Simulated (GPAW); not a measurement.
# Cost against accuracy in the optics of WS2 (model structure), part 2 of 2

Settings are changed, step by step, from a base run on WS2 (model structure). The structure is a model built here, which may or may not match a known phase. The cell given below was relaxed beforehand with the unnamed code.

GPAW 26.7.0; DFT, PBE, plane-wave PAW (GPAW data sets), scalar-relativistic, RPA, optical limit.

So far. Step 3 (Dielectric function, RPA): The most distinct maxima of the absorbance of the free sheet, E ∥ x lie at 1.04, 5.17, 6.66, 9.09 and 10.03 eV, the highest at 6.66 eV. Step 4 (Tetrahedron sum): The strongest peak goes from 6.68 to 6.71 eV.

## (7) Carrier damping, 0.01 eV

The carriers' scattering rate is a typed number in the Drude term.

File df.py:

```python
from gpaw.response.df import DielectricFunction

df = DielectricFunction('full.gpw', frequencies={'type': 'nonlinear', 'domega0': 0.03, 'omega2': 8},
                        ecut=50,
                        eta=0.1,
                        nbands=32,
                        truncation='2D',
                        rate=0.01,
                        txt='df.txt')
for direction in ['x']:
    df.get_polarizability(xc='RPA', direction=direction, filename=f'df_{direction}.csv')
```

The run is started by

```console
OMP_NUM_THREADS=1 python df.py
```

Numbers of over 12 decimals in the logs are rounded to 6 here.

The program printed:

```text
Using integrator: PointIntegrator
NonLinearFrequencyDescriptor(from 0.000 to 89.005 eV, 530 points)
Nonperiodic BCs:  [False False  True]
Using integrator: PointIntegrator
NonLinearFrequencyDescriptor(from 0.000 to 89.005 eV, 530 points)
Nonperiodic BCs:  [False False  True]
Using integrator: PointIntegrator

Calculating chi0 body with:
    Ground state adapter containing:
    Number of spins: 1
    Number of kpoints: 576
    Number of irreducible kpoints: 61
    Number of completely occupied states: 12
    Number of partially occupied states: 15

[...]
Integral kind: spectral function wings

Calculating drude chi0 with:
    Number of frequency points:530
    Plasma frequency decay rate: 0.01 eV

    Ground state adapter containing:
    Number of spins: 1
    Number of kpoints: 576
    Number of irreducible kpoints: 61
    Number of completely occupied states: 12
    Number of partially occupied states: 15

Symmetries of q_c:
    Direct symmetries (Uq -> q): 6
    Indirect symmetries (TUq -> q): 6
In total 12 allowed symmetries.

61 groups of equivalent kpoints. 89.409722% reduction.

Integral kind: intraband
Plasma frequency:
[[2.34+0.j 0.  +0.j 0.  -0.j]
 [0.  +0.j 2.34+0.j 0.  +0.j]
 [0.  -0.j 0.  +0.j 0.02+0.j]]
```

Read-outs, printed or worked out from the files:

* strongest absorbance peak: 6.677 eV
* peak absorbance: 17.21 %

The runs together. Table of absorbance of the free sheet by photon energy; read off at these points:

```csv
photon energy (eV),base run (%),"carrier damping, 0.01 eV (%)"
0.750,7.97,5.29
1.000,10.9,9.42
1.043,11.2,9.83
1.250,9.01,8.00
1.500,5.65,4.88
1.750,4.67,4.09
2.000,3.52,3.06
2.250,4.18,3.83
2.500,4.40,4.11
2.750,4.54,4.30
3.000,4.35,4.15
3.250,5.18,5.01
3.500,5.95,5.81
3.750,5.94,5.81
4.000,5.43,5.32
4.250,5.39,5.29
4.500,8.50,8.42
4.750,9.93,9.86
5.000,13.8,13.8
5.173,15.9,15.9
5.250,15.4,15.3
5.500,13.2,13.2
5.750,12.3,12.3
6.000,12.9,12.9
6.250,15.1,15.1
6.500,14.9,14.9
6.656,17.2,17.2
6.750,16.9,16.9
7.000,15.3,15.3
7.250,13.2,13.2
7.500,11.1,11.0
7.750,9.49,9.47
8.000,7.45,7.42
8.250,8.00,7.98
8.500,9.18,9.15
8.750,11.5,11.5
9.000,11.5,11.5
9.088,12.3,12.3
9.250,10.8,10.8
9.500,10.2,10.2
9.750,9.50,9.48
10.000,10.9,10.9
10.250,10.6,10.6
10.500,9.43,9.41
10.750,9.35,9.34
```

The strongest peak stays at 6.68 eV.

## (8) Fewer bands

Transitions reach only as high as the empty bands summed, and the bands left out also lower the static response.

Edit df.py of step 7 so:

```diff
@@ -5,5 +5,5 @@
                         eta=0.1,
-                        nbands=32,
+                        nbands=19,
                         truncation='2D',
-                        rate=0.01,
+                        rate=0.2,
                         txt='df.txt')
```

The run is started by

```console
OMP_NUM_THREADS=1 python df.py
```

The program printed:

```text
Using integrator: PointIntegrator
NonLinearFrequencyDescriptor(from 0.000 to 83.625 eV, 524 points)
Nonperiodic BCs:  [False False  True]
Using integrator: PointIntegrator
NonLinearFrequencyDescriptor(from 0.000 to 83.625 eV, 524 points)
Nonperiodic BCs:  [False False  True]
Using integrator: PointIntegrator

Calculating chi0 body with:
    Ground state adapter containing:
    Number of spins: 1
    Number of kpoints: 576
    Number of irreducible kpoints: 61
    Number of completely occupied states: 12
    Number of partially occupied states: 15

[...]
Integral kind: spectral function wings

Calculating drude chi0 with:
    Number of frequency points:524
    Plasma frequency decay rate: 0.2 eV

    Ground state adapter containing:
    Number of spins: 1
    Number of kpoints: 576
    Number of irreducible kpoints: 61
    Number of completely occupied states: 12
    Number of partially occupied states: 15

Symmetries of q_c:
    Direct symmetries (Uq -> q): 6
    Indirect symmetries (TUq -> q): 6
In total 12 allowed symmetries.

61 groups of equivalent kpoints. 89.409722% reduction.

Integral kind: intraband
Plasma frequency:
[[2.34+0.j 0.  +0.j 0.  -0.j]
 [0.  +0.j 2.34+0.j 0.  +0.j]
 [0.  -0.j 0.  +0.j 0.02+0.j]]
```

Read-outs, printed or worked out from the files:

```
strongest absorbance peak : 5.163 eV
peak absorbance           : 15.95 %
```

The runs together. The absorbance of the free sheet by photon energy; read off at these points:

```csv
photon energy (eV),base run (%),fewer bands (%)
1.00,10.9,10.9
1.50,5.65,5.64
2.00,3.52,3.51
2.50,4.40,4.39
3.00,4.35,4.34
3.50,5.95,5.94
4.00,5.43,5.41
4.50,8.50,8.46
5.00,13.8,13.8
5.17,15.9,15.9
5.50,13.2,12.9
6.00,12.9,-
6.50,14.9,-
6.66,17.2,-
7.00,15.3,-
7.50,11.1,-
8.00,7.45,-
8.50,9.18,-
9.00,11.5,-
9.09,12.3,-
9.50,10.2,-
10.00,10.9,-
10.50,9.43,-
```

## (9) What came out

| Item | Value |
| --- | --- |
| strongest absorbance peak | 6.68 eV |
| peak absorbance | 17.2 % |

**Reading.** In the base run the highest peak of the absorbance, the carriers’ rise at the lowest energies apart, is 17.2 % of normally incident light, at 6.68 eV (E ∥ x, up to 11 eV). The carriers' damping of 0.2 eV is typed, not computed; it shapes the response at the lowest energies. The run has no spin polarisation; magnetic order or correlation, untested here, could change the spectrum. Spin-orbit coupling is left out although heavy atoms are present. The sum runs over mesh points, so small or evenly spaced maxima can still be ripples of the mesh. The curves end at 11 eV, about where the summed bands run out. GPAW gives the polarisability directly, with the Coulomb interaction cut off across the sheet. In this version of GPAW the matrix elements of the optical limit are incomplete, which can lower ε − 1 by up to a tenth where first-row anions or d states rule, and shift it by more in d metals. GPAW's carrier term has the form −ωp²/(ω + i·rate)², which damps like twice the rate and fails at low energy, so the curves leave the lowest energies out.

[Machine, clock and banner lines and Python warnings are left out of the logs.]

[Logs are printed without paths, hosts, clocks, repeated set-up lines and the standing remarks that a program may print on its own settings, such as how far it seeks lower states.]

[Hosts, paths, dates, database ids (printed as entryN), source tags and the programs' standing remarks are cut or masked in the printed files.]
